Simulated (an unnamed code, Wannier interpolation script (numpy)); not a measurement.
# TiAg: Hall response at cheaper and tighter settings, part 3 of 3

Cheaper and tighter settings are run for TiAg. Which results move, and what do they cost?

unnamed code; PBEsol, plane waves, spinors with spin–orbit coupling; Wannier interpolation.

So far. Step 8 (SCF on spinors, the unnamed code): The run ends ferromagnetic, in the typed pattern. Step 8 (SCF on spinors, the unnamed code): Against the run before, the free energy moves by -61 meV an atom.

### Step 10. Interpolation on dense meshes

Level of this step: Wannier interpolation of PBEsol plane-wave DFT on spinors with spin-orbit coupling, norm-conserving fully relativistic potentials; rigid bands, intrinsic parts; majority spin along the axis (Wannier interpolation script (numpy)).

The script again builds its own model from the overlaps and sums it.

berry.in

```
seed = w
model = projections
fermi_energy = 15.46706
temperature = 300
threads = 2
electrons = 15
moments = 0.000 -0.000 0.476  0.000 -0.000 0.028
meshes = 18 18 12  36 36 24  54 54 36
reduce_mesh = true
outer_window = 7.92 52.53
frozen_window = 7.92 19.47
subspace_iterations = 15
spread_steps = 150
start = atomic
l_leaves_out = 2 5  # p shells of the metals
broadening = 0.2
plane = -0.0 -0.5 -0.5  0 1 0  0 0 1
plane_points = 61
node_window = 0.2
node_mesh = 14
tight_binding_limit = true
bands_file = bands.tsv
path = 0 0 0  0 0.5 0  0.5 0.5 0  0 0 0  0 0 0.5  0 0.5 0.5
check_window = 1.5
```

Launch:

```console
$ python berry.py berry.in
```

Log:

```text
Wannier interpolation of Berry-phase quantities

 bands 88, functions 36, k-points 144 (6 6 4), neighbours 6
 states in the outer window: 61 to 71; frozen: 19 to 24
 subspace: Omega_I = 28.8807 A^2 after 15 iterations; least singular value of the projections 5.54e-02; spread descent 20 steps; share on the trial orbitals 0.9905
 total spread 47.1075 A^2
   n      centre (A)                     spread (A^2)
   1    1.4510    1.4510    2.0385     1.9725
   2    1.4510    1.4510    2.0385     1.9764
   3    1.4510    1.4510    2.0385     2.2287
   4    1.4510    1.4510    2.0385     2.2378
   5    1.4510    1.4510    2.0385     2.2379
   6    1.4510    1.4510    2.0385     2.2692
[...]
sums are averaged over 16 operations of the point group (8 with time reversal)
 Fermi level of the model for 15 electrons at 300 K: 15.4917 eV (+25 meV from the typed one)

 bands on the path within 1.5 eV of the Fermi level: miss against the run's own, r.m.s. 4.2 meV, largest 19 meV (926 levels)
 model ready after 13 s

 anomalous Hall conductivity at the Fermi level (S/cm)
   mesh            T = 0: yz          zx          xy    |  T: yz          zx          xy       seconds   points summed
   18   18   12          0.0         0.0       -27.6  |         0.0         0.0        -6.0       5.1      3888
   36   36   24          0.0         0.0       -50.0  |         0.0         0.0       -12.0       7.2      5760
   54   54   36          0.0         0.0       -38.0  |         0.0         0.0      -111.2      13.5     10800
 mesh 18 18 12: spin Hall z:xy x:yz y:zx     -41.7     167.9     182.5; orbital    2474.0    2396.7    1999.6; Nernst   0.000   0.000  -0.074
 mesh 36 36 24: spin Hall z:xy x:yz y:zx     -57.7     133.8     114.0; orbital    2446.0    2292.7    2006.1; Nernst   0.000   0.000  -0.710
 mesh 54 54 36: spin Hall z:xy x:yz y:zx     -41.6     121.5     169.8; orbital    2462.5    2365.4    1996.6; Nernst   0.000   0.000   0.680
 without the off-diagonal position elements, mesh 36 36 24, at T:         0.0         0.0       -10.9
 largest part removed by the averaging on the shifted mesh 18 18 12 (noise of model and mesh): ahc 2, shc 47, ohc 156

 at the Fermi level, T = 300 K: states below 15.003, density of states 2.391 /eV a cell
 anomalous Nernst conductivity yz zx xy (A/(m K)):     0.000     0.000     0.680
 plasma energies xx yy zz (eV):    5.593    5.593    4.956
 spin moment of the model (muB):    0.000    0.000    0.734
 orbital moment about the atoms (muB):   0.0000   0.0000  -0.0099
 spin Hall conductivity ((hbar/e) S/cm); rows current, columns field
   x         0.0        0.0        0.0
             0.0        0.0      121.5
             0.0     -169.8        0.0
   y         0.0        0.0     -121.5
             0.0        0.0        0.0
           169.8        0.0        0.0
   z         0.0      -41.6        0.0
            41.6        0.0        0.0
             0.0        0.0        0.0
 orbital (atom-centred) Hall conductivity ((hbar/e) S/cm); rows current, columns field
   x         0.0        0.0        0.0
             0.0        0.0     2365.4
             0.0    -1996.6        0.0
   y         0.0        0.0    -2365.4
             0.0        0.0        0.0
          1996.6        0.0        0.0
   z         0.0     2462.5        0.0
         -2462.5        0.0        0.0
             0.0        0.0        0.0
[...]
curvature map on 61 x 61 points: largest |Omega| x y z (A^2)        0.0        9.4       46.6

 touching points of neighbouring bands within 0.2 eV: 40 found (8 s; the search isn't exhaustive)
    k (fractional)              lower band  E-EF (eV)  Chern number
   0.0137   0.0138   0.0998       15      -0.097 line or unresolved
   0.2221  -0.3437   0.0000       13       0.072 line or unresolved
  -0.3437   0.2221   0.0000       13       0.072 line or unresolved
   0.2271  -0.2271  -0.1598       14      -0.058 line or unresolved
  -0.2271   0.2271  -0.1598       14      -0.058 line or unresolved
  -0.0451  -0.2256   0.0000       15       0.042 line or unresolved
  -0.2256  -0.0451   0.0000       15       0.042 line or unresolved
  -0.3362  -0.2183   0.0000       13       0.059 line or unresolved
  -0.2183  -0.3362   0.0000       13       0.059 line or unresolved
  -0.2176   0.0135   0.0000       15       0.008 line or unresolved
   0.0135  -0.2176   0.0000       15       0.008 line or unresolved
   0.2217  -0.0336   0.0000       15       0.025 line or unresolved
  -0.0336   0.2217   0.0000       15       0.025 line or unresolved
   0.3609   0.1047   0.0000       16       0.188 line or unresolved
   0.1047   0.3609   0.0000       16       0.188 line or unresolved
   0.2271  -0.2271   0.1598       14      -0.058 line or unresolved
  -0.2271   0.2271   0.1598       14      -0.058 line or unresolved
   0.0000   0.4340  -0.1962       17       0.093 line or unresolved
   0.4340   0.0000  -0.1962       17       0.093 line or unresolved
  -0.0126  -0.0126   0.0999       15      -0.098 line or unresolved
   0.1319  -0.4222   0.0000       16      -0.105 line or unresolved
  -0.4222   0.1319   0.0000       16      -0.105 line or unresolved
   0.1578  -0.4103   0.0000       16       0.022 line or unresolved
  -0.4103   0.1578   0.0000       16       0.022 line or unresolved
   0.3435   0.2218   0.0000       13       0.071 line or unresolved
   0.2218   0.3435   0.0000       13       0.071 line or unresolved
   0.3817   0.0832   0.0000       16       0.082 line or unresolved
   0.0832   0.3817   0.0000       16       0.082 line or unresolved
  -0.1264   0.4249   0.0000       16      -0.133 line or unresolved
   0.4249  -0.1264   0.0000       16      -0.133 line or unresolved
   0.0000  -0.4340  -0.1962       17       0.093 line or unresolved
  -0.4340   0.0000  -0.1962       17       0.093 line or unresolved
  -0.4092   0.0091   0.0000       16      -0.103 line or unresolved
   0.0091  -0.4092   0.0000       16      -0.103 line or unresolved
   0.4165  -0.1438   0.0000       16      -0.046 line or unresolved
  -0.1438   0.4165   0.0000       16      -0.046 line or unresolved
   0.0129  -0.0130   0.0998       15      -0.098 line or unresolved
  -0.0130   0.0129   0.0998       15      -0.098 line or unresolved
  -0.4109   0.1541   0.5000       15      -0.003 line or unresolved
   0.1541  -0.4109   0.5000       15      -0.003 line or unresolved

 done after 57 s
```

It took 57 s on 2 threads of Arm Neoverse V2, shared host; peak memory 0.56 GiB.

Counting electrons on the dense mesh moves the Fermi energy by +25 meV from the typed one; the mesh and smearing of the self-consistent run and the miss of the model all enter. All sums of the script use the moved value.

The model follows the run's bands within 1.5 eV of the Fermi energy to 4.2 meV r.m.s. and 19 meV at worst, inside the 50 and 400 meV that were set as limits.

On the meshes from coarse to fine the Hall conductivity along the spin axis at 300 K reads -6, -12 and -111 S/cm. The last step changes it by about 89 %, so the sum is not converged.

On the meshes from coarse to fine the spin Hall component z:xy at 300 K reads -42, -58 and -42 (hbar/e) S/cm. The last step changes it by about 39 %, so the sum is not converged.

### Step 11. Side by side

```csv
run,Hall conductivity along the spin axis (S/cm),spin Hall conductivity ((hbar/e) S/cm),"miss along the path near the Fermi energy, r.m.s. (eV)",core-minutes
"910 eV, SCF 7×7×5, Wannier 5×5×4",-47,-13,0.0149,8.0
"1140 eV, SCF 9×9×7, Wannier 6×6×4",-111,-42,0.00420,14
```

The runs together. Table of anomalous Hall conductivity by shift of the Fermi energy, zero at the neutral filling:

```csv
shift of the Fermi energy (eV),"910 eV, SCF 7×7×5, Wannier 5×5×4 (S/cm)","1140 eV, SCF 9×9×7, Wannier 6×6×4 (S/cm)"
-1.50,-79.1,-24
-1.35,-430,-206
-1.20,-777,-765
-1.05,-1058,-1120
-0.95,130,602
-0.80,1237,-61.9
-0.65,23.7,-2737
-0.50,340,-18.3
-0.35,115,90.5
-0.20,112,-87.3
-0.05,-31.6,-77.9
0.00,-47.1,-111
0.05,-26.3,-139
0.20,4.8,76.8
0.35,103,213
0.50,123,232
0.65,152,120
0.80,-228,7.9
0.95,-74.4,-406
1.05,29.5,-77.8
1.20,35,360
1.35,100,282
1.50,189,40.1
```

### Step 12. What came out

```yaml
hall_conductivity_along_the_spin_axis_910_ev_scf_7x7x5_wannier_5x5x4: -47 S/cm, in doubt
hall_conductivity_along_the_spin_axis_1140_ev_scf_9x9x7_wannier_6x6x4: -111 S/cm, in doubt
```

**Reading.** Runs whose values don't stand are left out. From the first to the last of the runs compared the Hall conductivity along the spin axis goes from -47 to -111 S/cm, at 1.7 times the cost; the last two runs differ by about 64, less than the last mesh step of their own sums (99), so at the Fermi energy no effect of these settings is shown. In doubt for 910 eV, SCF 7×7×5, Wannier 5×5×4: the Hall value (not converged in the mesh) and the spin Hall value (on the coarsest mesh the averaging over the point group removed a part that isn't small against it). In doubt for 1140 eV, SCF 9×9×7, Wannier 6×6×4: the Hall value (not converged in the mesh) and the spin Hall value (not converged in the mesh; on the coarsest mesh the averaging over the point group removed a part that isn't small against it). The key l_leaves_out is set in some of the runs alone, so the orbital Hall values in their logs rest on different operators. The spin Hall value goes -13? → -42? (? marks a value in doubt). Even the last cutoff lies under the one recommended for the potentials. The net moment goes 1.03 → 0.69 μB, and the miss along the path 15 → 4.2 meV. Only the intrinsic part is computed; wherever there are carriers, scattering adds side-jump and skew parts of either sign. The moments ended far under the typed ones, so the state and its Hall response may hang strongly on the settings.

[Logs and program files are shortened in this print: banners, set-up blocks, solver, clock and traceback lines can be left out without a mark of their own.]

[Logs are printed without paths, hosts, clocks, repeated set-up lines and the standing remarks that a program may print on its own settings, such as how far it seeks lower states.]

[Hosts, paths, dates, database ids (printed as entryN), source tags and the programs' standing remarks are cut or masked in the printed files.]

[Where a cell is said to come from a database of computed structures, the database is the Materials Project.]

[Lattice constants of own cells that a recipe calls measured were typed without a cited source.]
